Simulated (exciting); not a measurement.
# SrHfO3: the O K edge from the Bethe–Salpeter equation

Aim: the O K absorption edge of SrHfO3 with the electron–hole interaction treated explicitly, and what each term of the kernel does.

Main program and level: exciting sodium; X-ray absorption, core-level Bethe-Salpeter equation, exchange and statically screened direct term, Tamm-Dancoff, all-electron LAPW+lo LDA.

### Step 1. Set-up

The structure is tetragonal, space group P4mm (No. 99). The conventional cell has a = 4.138 Å, b = 4.138 Å, c = 4.147 Å, α = 90.00°, β = 90.00°, γ = 90.00°. Nearest to Hf lie 6 O at 2.04 to 2.10 Å. Nearest to Sr lie 12 O at 2.82 to 3.05 Å. O has 2 Hf at 2.04 to 2.10 Å and 4 Sr at 2.93 Å nearest. Nearest to O lie 2 Hf at 2.07 Å and 4 Sr at 2.82 to 3.05 Å. Farther neighbours and most contacts between anions are not listed.

Structure file:

```xyz
5
Lattice="4.1381 0.0000 0.0000 0.0000 4.1381 0.0000 0.0000 0.0000 4.1467" Properties=species:S:1:pos:R:3 pbc="T T T"
Hf    0.0000    0.0000    4.1170
Sr    2.0691    2.0691    2.1348
O     0.0000    0.0000    2.0150
O     0.0000    2.0691    4.0440
O     2.0691    0.0000    4.0440
```

Differences between curves are given as r.m.s. difference over r.m.s. height.

### Step 2. The self-consistent potential

The species files are the program's own, with muffin-tin radii set in the input.

input.xml

```
<input>
  <title>SrHfO3</title>
  <structure speciespath="." autormt="false" epslat="1.0e-5">
    <crystal>
      <basevect>7.8198926824 0.0000000000 0.0000000000</basevect>
      <basevect>0.0000000000 7.8198926824 0.0000000000</basevect>
      <basevect>0.0000000000 0.0000000000 7.8361953497</basevect>
    </crystal>
    <species speciesfile="Hf.xml" rmt="2.173">
      <atom coord="0.0000000000 0.0000000000 0.9928190000"/>
    </species>
    <species speciesfile="Sr.xml" rmt="2.390">
      <atom coord="0.5000000000 0.5000000000 0.5148160000"/>
    </species>
    <species speciesfile="O.xml" rmt="1.575">
      <atom coord="0.0000000000 0.0000000000 0.4859320000"/>
      <atom coord="0.0000000000 0.5000000000 0.9752170000"/>
      <atom coord="0.5000000000 0.0000000000 0.9752170000"/>
    </species>
  </structure>
  <groundstate do="fromscratch" xctype="LDA_PW" ngridk="4 4 4" rgkmax="7" gmaxvr="14" nempty="8" swidth="0.001" maxscl="100" epsengy="1e-5"/>
</input>
```

The run is started by

```bash
> OMP_NUM_THREADS=1 mpirun -n 4 exciting
```

Log:

```text
EXCITING SODIUM started
********************************************************************************
* Ground-state run starting from atomic densities                              *
********************************************************************************
+ Starting initialization                                                      +
 Lattice vectors (cartesian) :
      7.8198926824      0.0000000000      0.0000000000
      0.0000000000      7.8198926824      0.0000000000
      0.0000000000      0.0000000000      7.8361953497
 Reciprocal lattice vectors (cartesian) :
      0.8034874086      0.0000000000      0.0000000000
      0.0000000000      0.8034874086      0.0000000000
      0.0000000000      0.0000000000      0.8018158082
 Unit cell volume                           :     479.1889999526
 Brillouin zone volume                      :       0.5176458839
 Species :    1 (Hf)
     parameters loaded from                 :    Hf.xml
     name                                   :    hafnium
     nuclear charge                         :     -72.00000000
     electronic charge                      :      72.00000000
     atomic mass                            :  325367.36570000
     muffin-tin radius                      :       2.17300000
     # of radial points in muffin-tin       :     600
     atomic positions (lattice) :
       1 :   0.00000000  0.00000000  0.00000000
 Species :    2 (Sr)
     parameters loaded from                 :    Sr.xml
     name                                   :    strontium
     nuclear charge                         :     -38.00000000
     electronic charge                      :      38.00000000
     atomic mass                            :  159721.48900000
     muffin-tin radius                      :       2.39000000
     # of radial points in muffin-tin       :     400
     atomic positions (lattice) :
       1 :   0.50000000  0.50000000  0.52199700
 Species :    3 (O)
     parameters loaded from                 :    O.xml
     name                                   :    oxygen
     nuclear charge                         :      -8.00000000
     electronic charge                      :       8.00000000
     atomic mass                            :   29165.12203000
     muffin-tin radius                      :       1.57500000
     # of radial points in muffin-tin       :     250
     atomic positions (lattice) :
       1 :   0.00000000  0.00000000  0.49311300
       2 :   0.00000000  0.50000000  0.98239800
       3 :   0.50000000  0.00000000  0.98239800
 Total number of atoms per unit cell        :       5
 Spin treatment                             :    spin-unpolarised
 Number of Bravais lattice symmetries       :      16
 Number of crystal symmetries               :       8
 k-point grid                               :       4    4    4
 Total number of k-points                   :      24
 k-point set is reduced with crystal symmetries
 R^MT_min * |G+k|_max (rgkmax)              :       7.00000000
 Species with R^MT_min                      :       3 (O)
 Maximum |G+k| for APW functions            :       4.44444444
 Maximum |G| for potential and density      :      14.00000000
 G-vector grid sizes                        :      36    36    36
 Total number of G-vectors                  :   22135
 Maximum angular momentum used for
     APW functions                          :       8
     computing H and O matrix elements      :       8
     potential and density                  :       8
     inner part of muffin-tin               :       2
 Total nuclear charge                       :    -134.00000000
 Total electronic charge                    :     134.00000000
 Total core charge                          :      80.00000000
 Total valence charge                       :      54.00000000
 Number of empty states                     :       8
 Total number of valence states             :      36
 Maximum Hamiltonian size                   :     786
 Maximum number of plane-waves              :     739
 Total number of local-orbitals             :      47
 Exchange-correlation type                  :       3
     Perdew-Wang, Phys. Rev. B 45, 13244 (1992)
 Smearing scheme                            :    Gaussian
 Smearing width                             :       0.00100000
 Using multisecant Broyden potential mixing
+ Ending initialization                                                        +
********************************************************************************
* Groundstate module started                                                   *
********************************************************************************
 Output level for this task is set to normal
+ Self-consistent loop started                                                 +
 Density and potential initialised from atomic data
+ SCF iteration number :    1                                                  +
 Total energy                               :    -18476.06911491
 _______________________________________________________________
 Fermi energy                               :         0.21814991
 Kinetic energy                             :     20380.85992140
 Coulomb energy                             :    -38429.60925097
 Exchange energy                            :      -414.69045233
 Correlation energy                         :       -12.62933301
 DOS at Fermi energy (states/Ha/cell)       :         0.00000000
 Electron charges :
     core                                   :        80.00000000
     core leakage                           :         0.00014883
     valence                                :        54.00000000
     interstitial                           :         7.21393078
     charge in muffin-tin spheres :
                  atom     1    Hf          :        68.39582618
                  atom     2    Sr          :        35.44180761
                  atom     3     O          :         7.64699481
                  atom     4     O          :         7.65072032
                  atom     5     O          :         7.65072032
     total charge in muffin-tins            :       126.78606922
     total charge                           :       134.00000000
 Estimated fundamental gap                  :         0.25269741
        valence-band maximum at   18      0.5000  0.5000  0.5000
     conduction-band minimum at    1      0.0000  0.0000  0.0000
[... further iterations ...]
| Convergence targets achieved. Performing final SCF iteration                 +
 Total energy                               :    -18489.84362828
 _______________________________________________________________
 Fermi energy                               :         0.28034940
 Kinetic energy                             :     20368.11220925
 Coulomb energy                             :    -38431.26704516
 Exchange energy                            :      -414.09080196
 Correlation energy                         :       -12.59799041
 DOS at Fermi energy (states/Ha/cell)       :         0.00000000
 Electron charges :
     core                                   :        80.00000000
     core leakage                           :         0.00014525
     valence                                :        54.00000000
     interstitial                           :         8.30196202
     charge in muffin-tin spheres :
                  atom     1    Hf          :        68.82896092
                  atom     2    Sr          :        35.59605848
                  atom     3     O          :         7.08911017
                  atom     4     O          :         7.09195421
                  atom     5     O          :         7.09195421
     total charge in muffin-tins            :       125.69803798
     total charge                           :       134.00000000
 Estimated fundamental gap                  :         0.13225935
        valence-band maximum at   18      0.5000  0.5000  0.5000
     conduction-band minimum at    1      0.0000  0.0000  0.0000
+ Self-consistent loop stopped                                                 +
 STATE.OUT is written
********************************************************************************
* Groundstate module stopped                                                   *
********************************************************************************
 Total time spent (seconds)                 :       126.04
| EXCITING SODIUM stopped                                                      =
```

It took 2.1 min on 4 MPI ranks of Arm Neoverse V1, shared host.

The mesh shows a gap of 3.60 eV. Core levels (Dirac, from the valence top):

```tsv
atom	level	energy (eV)
O	1s1/2	-499.8
```

### Step 3. A richer basis for the empty states

Each species file gets more local orbitals, built from u and its energy derivative at 0.15 Ha and u at 0.9 Ha.

input.xml is that of step 2.

SPECIES.xml, added lines

```
<lo l="L">  <!-- L = 0, 1, 2, and 3 from Cs on -->
  <wf matchingOrder="0" trialEnergy="0.1500" searchE="false"/>
  <wf matchingOrder="1" trialEnergy="0.1500" searchE="false"/>
  <wf matchingOrder="0" trialEnergy="0.9000" searchE="false"/>
</lo>
```

The run is started by

```bash
> OMP_NUM_THREADS=1 mpirun -n 4 exciting
```

Log:

```text
EXCITING SODIUM started
********************************************************************************
* Ground-state run starting from atomic densities                              *
********************************************************************************
+ Starting initialization                                                      +
[... lattice and species ...]
 Spin treatment                             :    spin-unpolarised
 Number of Bravais lattice symmetries       :      16
[...]
valence-band maximum at   18      0.5000  0.5000  0.5000
     conduction-band minimum at    1      0.0000  0.0000  0.0000
+ Self-consistent loop stopped                                                 +
 STATE.OUT is written
********************************************************************************
* Groundstate module stopped                                                   *
********************************************************************************
 Total time spent (seconds)                 :       147.98
| EXCITING SODIUM stopped                                                      =
[key lines of the parts left out:]
Total energy                               :    -18489.84484612
Fermi energy                               :         0.28058384
```

Elapsed: 2.5 min, on 4 MPI ranks.

Against the first ground state the total energy moves by -7 meV an atom and the gap by 0.00 eV.

(Part 1 of 3 ends here.)

[Banner, clock and machine lines of the logs are left out without a mark of their own.]

[Logs are printed without paths, hosts, clocks, repeated set-up lines and the standing remarks that a program may print on its own settings, such as how far it seeks lower states.]

[Hosts, paths, dates, database ids (printed as entryN), source tags and the programs' standing remarks are cut or masked in the printed files.]
